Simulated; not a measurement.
# Bilayer GaSe: surface electronic structure, part 2 of 4

Aim: the bands that angle-resolved photoemission would see on bilayer GaSe, and the vacuum level.

From the literature, measured:
- Band energy, valence band maximum against Fermi level, 3 tetralayers: -1.3 eV (ARPES, 60 eV photons; MBE grown on bilayer graphene; 300 K; relative to Fermi level, so depends on doping and band alignment with the graphene substrate). “Tunable Quasiparticle Band Gap in Few Layer GaSe/graphene Van der Waals Heterostructures”, 2017, arxiv:1707.01288.

DFT, PBEsol, plane-wave PAW, default files, scalar-relativistic.

So far, gap on the k-mesh (eV): step 2 (relaxation) 1.53.

## (3) Layer-resolved bands, DOS and potential (continued)

A(k,E), top over k along the path and E. Zero: valence-band maximum.

Ten even steps from '_' (0.01 eV⁻¹) to '@' (2.33 eV⁻¹), each cell a mean:
```
::::::______..--==++--::--::::==##@@%%**==::::::--====::::::
----::::::::::::____::******==--::____--**++========--------
____..::::::::..==++::______....__________..::::::..________
--::----==++++****--::______----::__________________..::::--
__..::----..______::::------::--==++==::..________------..__
::::..______________..::::::::______::====++======--::::::::
______________________......____________....::--..__________
____________________________________________________________
____________________________________________________________
______________..........::::........________________________
__________::--::..::::++@@**--::::::--::____________________
____..::::______::**%%@@##@@%%**++::__..::::..______________
--==--::......++++--++______==--::++##++++==++++==========--
==--::::::::**----==__________==--....--==##%%@@%%==------==
::::::::==**--==--______________----::::::..____..**++::::::
____--****::::..____..........____..::......::::::..----____
======::....____::::..........::::__..::::..........::--====
--::________..--__________________--..__________________::--
__________::::______________________::::____________________
______::--..__________________________..::__________________
------..______......__________......______----::::----------
______::----::::::::::::--::::::::::------..________________
```
Columns: k along the path (Å⁻¹) from 0 to 2.65; rows upwards: E (eV) from -6.95 to 4.98.

A(k,E), middle over k along the path and E. Zero: valence-band maximum.

Values in eV⁻¹, 12 rows by 16 columns, each cell a mean:
```
0.7 0.4 0.2 0.5 0.7 0.6 0.8 0.7 1.1 1.1 1.3 1.0 0.9 1.1 0.9 0.6
0.3 0.5 0.7 0.9 1.2 0.9 0.1 0.4 0.4 0.1 0.1 0.4 0.6 0.4 0.2 0.2
0.5 0.7 0.6 0.4 0.5 0.8 1.1 1.1 1.1 1.1 0.8 0.5 0.3 0.7 0.9 0.5
0.2 0.1 0.0 0.0 0.0 0.1 0.4 0.3 0.0 0.1 0.4 0.7 0.8 0.4 0.1 0.2
0.0 0.0 0.0 0.0 0.0 0.1 0.1 0.1 0.1 0.0 0.0 0.0 0.0 0.0 0.0 0.0
0.0 0.0 0.2 0.6 0.6 0.8 1.5 1.1 0.7 0.6 0.3 0.0 0.0 0.0 0.0 0.0
0.6 0.8 0.7 0.3 1.4 2.5 2.3 2.5 1.8 1.5 1.0 0.9 0.6 0.6 0.6 0.6
1.0 0.5 0.8 1.7 1.2 0.6 0.0 0.2 1.0 0.7 1.4 1.9 2.2 1.9 0.9 1.0
0.6 1.4 1.6 0.9 0.7 0.3 0.3 0.3 0.4 0.8 0.3 0.3 0.5 0.8 1.3 0.6
1.1 0.6 0.2 0.6 0.6 0.3 0.4 0.3 0.4 0.8 0.5 0.3 0.1 0.1 0.5 1.0
0.1 0.4 0.8 0.3 0.0 0.0 0.0 0.0 0.0 0.1 0.6 0.3 0.0 0.0 0.1 0.1
0.6 0.6 0.4 0.4 0.4 0.3 0.3 0.3 0.3 0.4 0.4 0.6 0.7 0.7 0.7 0.6
```
Columns: k along the path (Å⁻¹) from 0 to 2.65; rows upwards: E (eV) from -6.95 to 4.98.

Peaks of A(k,E) at the labelled points: for each region the eleven nearest the zero at most, each over 6 % of that point's highest, and the highest may be left out; weight and spread sum the levels within three half widths or 0.3 eV, so near peaks share levels. Peaks of the spectral function, the first 40 of 99 rows:

| point | weight on | E (eV) | A (1/eV) | weight near the peak | rms spread of levels (eV) |
| --- | --- | --- | --- | --- | --- |
| K | total | -4.59 | 6.95 | 2 | 0.091 |
| K | total | -4.41 | 7.112 | 3 | 0.192 |
| K | total | -4.13 | 7.113 | 3 | 0.188 |
| K | total | -3.95 | 6.965 | 2 | 0.086 |
| K | total | -2.77 | 12.88 | 2 | 0 |
| K | total | -2.17 | 12.62 | 2 | 0 |
| K | total | -1.75 | 12.89 | 2 | 0 |
| K | total | 1.79 | 6.48 | 1 | 0 |
| K | total | 2.21 | 6.453 | 1 | 0 |
| K | total | 3.03 | 12.37 | 2 | 0 |
| K | total | 4.29 | 12.92 | 2 | 0 |
| K | top | -4.59 | 0.968 | 0.431 | 0.082 |
| K | top | -4.41 | 2.11 | 0.807 | 0.179 |
| K | top | -4.13 | 2.548 | 0.876 | 0.176 |
| K | top | -3.95 | 1.438 | 0.568 | 0.081 |
| K | top | -2.77 | 2.293 | 0.353 | 0 |
| K | top | -2.17 | 4.415 | 0.706 | 0 |
| K | top | -1.75 | 2.898 | 0.446 | 0 |
| K | top | 1.79 | 1.359 | 0.208 | 0 |
| K | top | 2.21 | 1.801 | 0.281 | 0 |
| K | top | 3.03 | 3.044 | 0.492 | 0 |
| K | top | 4.29 | 3.311 | 0.512 | 0 |
| K | middle | -4.59 | 3.82 | 0.841 | 0.085 |
| K | middle | -4.41 | 2.028 | 1.052 | 0.181 |
| K | middle | -4.13 | 1.68 | 0.962 | 0.193 |
| K | middle | -3.95 | 3.228 | 0.697 | 0.079 |
| K | middle | -2.77 | 5.048 | 0.788 | 0 |
| K | middle | -2.17 | 1.93 | 0.296 | 0 |
| K | middle | -1.75 | 4.489 | 0.702 | 0 |
| K | middle | 1.79 | 1.507 | 0.233 | 0 |
| K | middle | 2.21 | 0.996 | 0.152 | 0 |
| K | middle | 3.03 | 3.533 | 0.572 | 0 |
| K | middle | 4.29 | 2.553 | 0.392 | 0 |
| Γ | total | -4.23 | 6.42 | 1 | 0 |
| Γ | total | -3.53 | 6.368 | 1 | 0 |
| Γ | total | -1.15 | 15.52 | 9 | 0.098 |
| Γ | total | -0.97 | 25.68 | 9 | 0.098 |
| Γ | total | -0.07 | 6.45 | 1 | 0 |
| Γ | total | 1.47 | 6.41 | 1 | 0 |
| Γ | total | 2.07 | 6.475 | 1 | 0 |

The DOS has structure finer than the step of the table below, so its rows give means over 1 eV, whole bins alone (the curve runs from -16.8 to 4.98 eV). Peaks (eV: height): total -14.6: 84.2; Se 4p -6.1: 2.04, -3.9: 3.61, -2.1: 7.23, 2.9: 2.24; Ga 4p -2.1: 1.92, 2.4: 2.45, 4.2: 4.68, 4.9: 5.49; Se 4s -14.8: 2.28, -12.3: 6.19; Ga 4s -7.1: 3.00, -6.6: 2.21, -4.3: 0.554, 2.9: 2.27.

The DOS by E, zero at the valence-band maximum; means over each step; values in states/eV/cell:

```csv
E (eV),total,Se 4p,Ga 4p,Se 4s,Ga 4s,Ga 3d
-16,0,0,0,0,0,0
-15,31.1,0.0938,0.146,0.712,0.0512,30.1
-14,9.69,0.0309,0.115,0.513,0.159,8.87
-13,4.32,0.0654,0.691,2.72,0.337,0.494
-12,2.86,0.0143,0.416,2.02,0.0640,0.336
-11,0,0,0,0,0,0
-10,0,0,0,0,0,0
-9,0,0,0,0,0,0
-8,0.0129,0.00467,6.5e-4,1.6e-4,0.00724,0
-7,3.51,1.02,0.354,0.244,1.85,0.0153
-6,2.74,1.20,0.419,0.138,0.948,0.00861
-5,0.934,0.465,0.0957,0.0901,0.272,0.00459
-4,4.19,2.47,1.16,0.157,0.353,0.0162
-3,5.16,3.60,1.27,0.0808,0.146,0.0259
-2,7.62,5.62,1.60,0.109,0.211,0.0388
-1,3.30,2.26,0.769,0.0345,0.173,0.0163
0,0.523,0.364,0.103,0.00754,0.0349,0.00225
1,0.0359,0.00988,0.00928,0.00381,0.0105,0
2,3.44,1.10,1.28,0.190,0.607,0.0103
3,4.51,1.52,1.13,0.183,1.41,0.00703
4,4.64,0.800,2.62,0.224,0.239,0.00654
```

Simulated valence spectra by photon energy, shown to 13 eV, since a deeper line would dwarf them at some energies; the 100 % can be that line's tail at the edge; this run's widths, added to any smearing of the DOS itself: Gaussian 0.45 eV, Lorentzian 0.2 eV plus 0.05 an eV of depth. Table of intensity by binding energy, zero at the valence-band maximum; values in % of the maximum within 13 eV:

| binding energy (eV) | 21.2 eV | 40.8 eV | 60 eV | 1486.7 eV | 8047.8 eV |
| --- | --- | --- | --- | --- | --- |
| -1 | 1.63 | 2.09 | 1.14 | 1.95 | 1.08 |
| 0 | 10.7 | 11.0 | 3.00 | 9.34 | 5.65 |
| 1 | 43.4 | 44.2 | 9.52 | 34.8 | 20.7 |
| 2 | 98.2 | 97.4 | 19.3 | 76.1 | 43.8 |
| 3 | 65.6 | 67.2 | 14.3 | 52.0 | 30.4 |
| 4 | 42.9 | 42.9 | 11.6 | 40.4 | 28.2 |
| 5 | 13.5 | 17.3 | 7.48 | 17.7 | 16.1 |
| 6 | 20.8 | 29.0 | 12.7 | 30.2 | 30.3 |
| 7 | 16.7 | 28.6 | 15.9 | 34.6 | 40.3 |
| 8 | 3.04 | 7.04 | 6.48 | 8.76 | 7.51 |
| 9 | 1.03 | 5.07 | 7.01 | 6.77 | 4.09 |
| 10 | 0.589 | 6.50 | 10.2 | 9.16 | 5.32 |
| 11 | 0.395 | 11.4 | 18.2 | 16.9 | 11.9 |
| 12 | - | 35.7 | 52.1 | 58.0 | 61.5 |

Maxima picked by a test of local sharpness, so broad peaks and shoulders can be missing; peaks within 0.45 eV of a curve's cut are left out. Valence peaks, by row:

```
photon energy (eV)  binding energy (eV)  height (% of the maximum within 13 eV)  main shell  its share (%)
              21.2                6.198                                   22.09       Se 4p          93.78
              21.2                2.098                                     100       Se 4p          95.74
              40.8                14.65                                   352.1       Ga 3d          97.52
              40.8                6.398                                   32.84       Se 4p          57.43
              40.8                2.148                                     100       Se 4p          92.77
                60                14.65                                   670.4       Ga 3d          98.81
                60                6.698                                   17.03       Ga 4s          46.12
                60                2.148                                   19.77       Se 4p          73.16
              1487                14.65                                   471.5       Ga 3d          96.62
              1487                6.598                                   38.22       Ga 4s          41.38
              1487                2.098                                   77.05       Se 4p          84.85
              8048                14.65                                    56.6       Ga 3d          53.66
              8048                12.55                                     100       Se 4s           92.8
              8048                6.698                                   44.27       Ga 4s          60.95
              8048                3.798                                   29.33       Se 4p          55.36
              8048                2.098                                   44.19       Se 4p          76.06
```

From the valence-band maximum. Planar mean, electrostatic potential against z:

```
z (Å)  planar mean, electrostatic potential (eV)
    0                                       5.38
    1                                       5.38
    2                                       5.38
    3                                       5.38
    4                                       5.38
    5                                       5.36
    6                                       5.03
    7                                     -0.586
    8                                      -5.53
    9                                      -3.84
   10                                       2.41
   11                                      -3.84
   12                                      -5.66
   13                                     -0.750
   14                                       4.32
   15                                      -2.36
   16                                      -6.67
   17                                      -2.27
   18                                       1.61
   19                                      -4.80
   20                                      -4.04
   21                                       2.12
   22                                       5.22
   23                                       5.37
   24                                       5.38
   25                                       5.38
   26                                       5.38
   27                                       5.38
```

Shapes are the site's partial DOS without matrix elements, which overweights lines from ligand s bands. The intensity by emission energy less the core level's binding energy, zero at the valence-band maximum; read off at these points; 7 of 10 lines; values in % of the unpolarised maximum:

| emission energy less the core level's binding energy (eV) | Se K-beta valence | Se K-beta valence, E along x | Se K-beta valence, E along y | Se K-beta valence, E along z | Se L3-N1 | Ga K-beta valence | Ga K-beta valence, E along x |
| --- | --- | --- | --- | --- | --- | --- | --- |
| -16.0 | 2.22 | 2.23 | 2.23 | 2.20 | 14.2 | 7.72 | 7.99 |
| -15.0 | 2.95 | 2.99 | 2.99 | 2.87 | 31.6 | 13.5 | 13.9 |
| -14.0 | 3.47 | 3.59 | 3.59 | 3.23 | 52.8 | 21.7 | 22.4 |
| -13.0 | 3.86 | 4.05 | 4.05 | 3.47 | 93.4 | 31.1 | 34.1 |
| -12.0 | 4.28 | 4.53 | 4.53 | 3.79 | 75.7 | 26.6 | 30.6 |
| -11.0 | 5.11 | 5.45 | 5.45 | 4.43 | 26.8 | 15.4 | 16.8 |
| -10.0 | 6.82 | 7.41 | 7.41 | 5.65 | 11.9 | 11.0 | 10.6 |
| -9.0 | 10.2 | 11.4 | 11.4 | 7.83 | 7.24 | 11.3 | 9.40 |
| -8.0 | 17.1 | 19.6 | 19.6 | 11.9 | 6.51 | 16.4 | 11.6 |
| -7.0 | 27.7 | 32.1 | 32.1 | 19.0 | 10.7 | 28.7 | 17.0 |
| -6.0 | 36.6 | 41.2 | 41.2 | 27.3 | 9.93 | 37.2 | 23.7 |
| -5.0 | 46.9 | 48.7 | 48.7 | 43.3 | 7.82 | 46.0 | 39.1 |
| -4.0 | 68.5 | 66.2 | 66.2 | 73.0 | 7.96 | 75.8 | 73.0 |
| -3.0 | 91.9 | 85.8 | 85.8 | 104 | 6.43 | 96.5 | 96.4 |
| -2.4 | 99.7 | 91.0 | 91.0 | 117 | 6.19 | 100.0 | 97.7 |
| -2.3 | 100.0 | 90.9 | 90.9 | 118 | 6.15 | 99.8 | 96.5 |
| -2.1 | 99.2 | 89.7 | 89.7 | 118 | 6.00 | 98.5 | 92.7 |
| -2.0 | 98.3 | 88.5 | 88.5 | 118 | 5.88 | 97.3 | 90.1 |
| -1.0 | 71.8 | 61.5 | 61.5 | 92.5 | 3.42 | 68.5 | 51.3 |
| 0.0 | 40.1 | 31.8 | 31.8 | 56.6 | 1.74 | 34.4 | 23.2 |
| 1.0 | 21.0 | 16.9 | 16.9 | 29.1 | 0.990 | 16.4 | 11.9 |

Sums over each group's atoms; left-over states aren't shared out by site. Site centres, by row:

```csv
group,element,shell,occupied states,centre of occupied part (eV),centre up to the window's top (eV)
layer 1,Se,4s,1.706,-11.96,-10.44
layer 1,Se,4p,4.311,-3.066,-1.78
layer 2,Ga,4s,1.15,-6.659,-3.211
layer 2,Ga,4p,1.773,-4.983,-0.4462
layer 2,Ga,3d,9.988,-14.56,-14.55
layer 3,Ga,4s,1.154,-6.66,-3.289
layer 3,Ga,4p,1.797,-4.986,-0.5278
layer 3,Ga,3d,9.988,-14.58,-14.56
other layers,Se,4s,5.124,-11.97,-10.49
other layers,Se,4p,12.91,-3.138,-1.849
other layers,Ga,4s,2.304,-6.66,-3.25
other layers,Ga,4p,3.57,-4.984,-0.487
other layers,Ga,3d,19.98,-14.57,-14.55
```

Window up to 5.0 eV. Shell moments, by row:

```csv
element,shell,occupied states an atom,centre of occupied part (eV),rms width of occupied part (eV),centre up to the window's top (eV),rms width up to the window's top (eV)
Se,4s,1.708,-11.97,2.928,-10.48,5.336
Se,4p,4.305,-3.12,2.069,-1.832,3.207
Ga,4s,1.152,-6.66,3.113,-3.25,5.282
Ga,4p,1.785,-4.984,4.2,-0.487,5.341
Ga,3d,9.988,-14.57,0.7329,-14.55,0.8786
```

The broadened DOS, unweighted empty DOS by E, zero at the valence-band maximum; read off at these points:

| E (eV) | broadened DOS, unweighted empty DOS (states/eV/cell) |
| --- | --- |
| -0.97 | 0 |
| -0.67 | 0 |
| -0.47 | 0 |
| -0.17 | 0 |
| 0.03 | 0 |
| 0.33 | 0 |
| 0.53 | 1.2e-5 |
| 0.83 | 0.00156 |
| 1.13 | 0.0499 |
| 1.33 | 0.245 |
| 1.63 | 1.17 |
| 1.83 | 2.30 |
| 2.13 | 4.29 |
| 2.33 | 5.33 |
| 2.63 | 6.04 |
| 2.73 | 6.05 |
| 2.93 | 5.49 |
| 3.13 | 4.02 |
| 3.43 | 1.93 |
| 3.63 | 2.05 |
| 3.93 | 4.32 |
| 4.13 | 6.00 |
| 4.43 | 6.59 |

The spectra weight each projected shell by its atomic cross section (Dirac–Hartree–Slater) and angular factor, for linear light with the analyser at 30° from the polarisation. Broadening, on top of any smearing of the DOS itself: a Gaussian of 0.45 eV and a Lorentzian of 0.2 eV plus 0.05 times the binding energy (full widths), Fermi edge at 300 K. Each atom is damped by exp[−depth/(λ cos θ)], θ = 60° from the normal, λ from the universal curve. Curves are cut 10 eV under the photon energy, above any shell that the free atom's threshold puts out of reach, or at the lower edge of the window: 11.2 eV at 21.2 eV, 16.8 eV at 40.8 eV, 16.8 eV at 60 eV, 16.8 eV at 1486.7 eV and 16.8 eV at 8047.8 eV. Dipole terms alone, which is rough above 3 keV; no background, satellites or final-state effects.

Share of each shell in the spectrum's area (%), by photon energy:

```
shell  21.2 eV  40.8 eV  60 eV  1486.7 eV  8047.8 eV
Se 4s      0.0      6.9    5.8       11.5       49.6
Se 4p     94.7     28.2    3.3       16.6       20.9
Ga 4s      0.1      3.0    1.8        4.1       16.6
Ga 4p      5.2      1.7    0.3        2.1        2.2
Ga 3d      0.0     60.3   88.7       65.7       10.7
```

Regions along c: top from 17.7 to 24.1 Å, middle from 11.5 to 16.2 Å.

States with weight above 0.08 nearest the zero at K of the zone, within the window kept, -7.2 to 5.0 eV (levels that the program groups as degenerate share a row):

| E (eV) | weight, total | weight, top | weight, middle |
| --- | --- | --- | --- |
| -4.41 | 1.00 | 0.31 | 0.27 |
| -4.12 | 1.00 | 0.38 | 0.21 |
| -3.95 | 1.00 | 0.19 | 0.48 |
| -2.77 | 2.00 | 0.35 | 0.79 |
| -2.18 | 2.00 | 0.71 | 0.30 |
| -1.75 | 2.00 | 0.45 | 0.70 |
| 1.79 | 1.00 | 0.21 | 0.23 |
| 2.21 | 1.00 | 0.28 | 0.15 |
| 3.02 | 2.00 | 0.49 | 0.57 |
| 4.29 | 2.00 | 0.51 | 0.39 |

States with weight above 0.08 nearest the zero at Γ of the zone, within the window kept, -7.2 to 5.0 eV (levels that the program groups as degenerate share a row):

```
E (eV)  weight, total  weight, top  weight, middle
 -1.14           2.00         0.11            1.54
 -1.01           2.00         0.64            0.61
 -0.98           1.00         0.24            0.32
 -0.93           2.00         0.89            0.21
 -0.86           2.00         0.36            1.11
 -0.06           1.00         0.29            0.30
  1.47           1.00         0.27            0.34
  2.08           1.00         0.28            0.30
  2.46           1.00         0.15            0.53
  2.57           1.00         0.27            0.36
```

States with weight above 0.08 nearest the zero at M of the zone, within the window kept, -7.2 to 5.0 eV (levels that the program groups as degenerate share a row):

| E (eV) | weight, total | weight, top | weight, middle |
| --- | --- | --- | --- |
| -2.38 | 1.00 | 0.32 | 0.27 |
| -2.21 | 1.00 | 0.41 | 0.16 |
| -2.15 | 1.00 | 0.10 | 0.51 |
| -2.08 | 1.00 | 0.18 | 0.53 |
| -1.94 | 1.00 | 0.34 | 0.16 |
| -1.64 | 1.00 | 0.25 | 0.26 |
| 1.55 | 1.00 | 0.19 | 0.47 |
| 1.65 | 1.00 | 0.23 | 0.27 |
| 2.00 | 1.00 | 0.35 | 0.14 |
| 2.08 | 1.00 | 0.26 | 0.33 |

The largest force component on a free atom is 0.090 eV/Å. The relaxation held a dispersion term that this run leaves out, so the two needn't agree; the term doesn't enter the levels.

The run (SCF, states at listed k-points and DOS, PBEsol, GaSe, 8 atoms, k-mesh 12×12×1, cutoff 420 eV) took 38 s on 4 threads of Intel Xeon at 2.50GHz (Skylake/Cascade Lake), shared host.

(Continued in part 3 of 4.)

[Logs are printed without paths, hosts, clocks, repeated set-up lines and the standing remarks that a program may print on its own settings, such as how far it seeks lower states.]

[Hosts, paths, dates, database ids (printed as entryN), source tags and the programs' standing remarks are cut or masked in the printed files.]

[Maps of the electrostatic potential energy from the program leave out the sawtooth potential of an applied field or a dipole correction, so their vacuum need not be flat; work functions include it.]
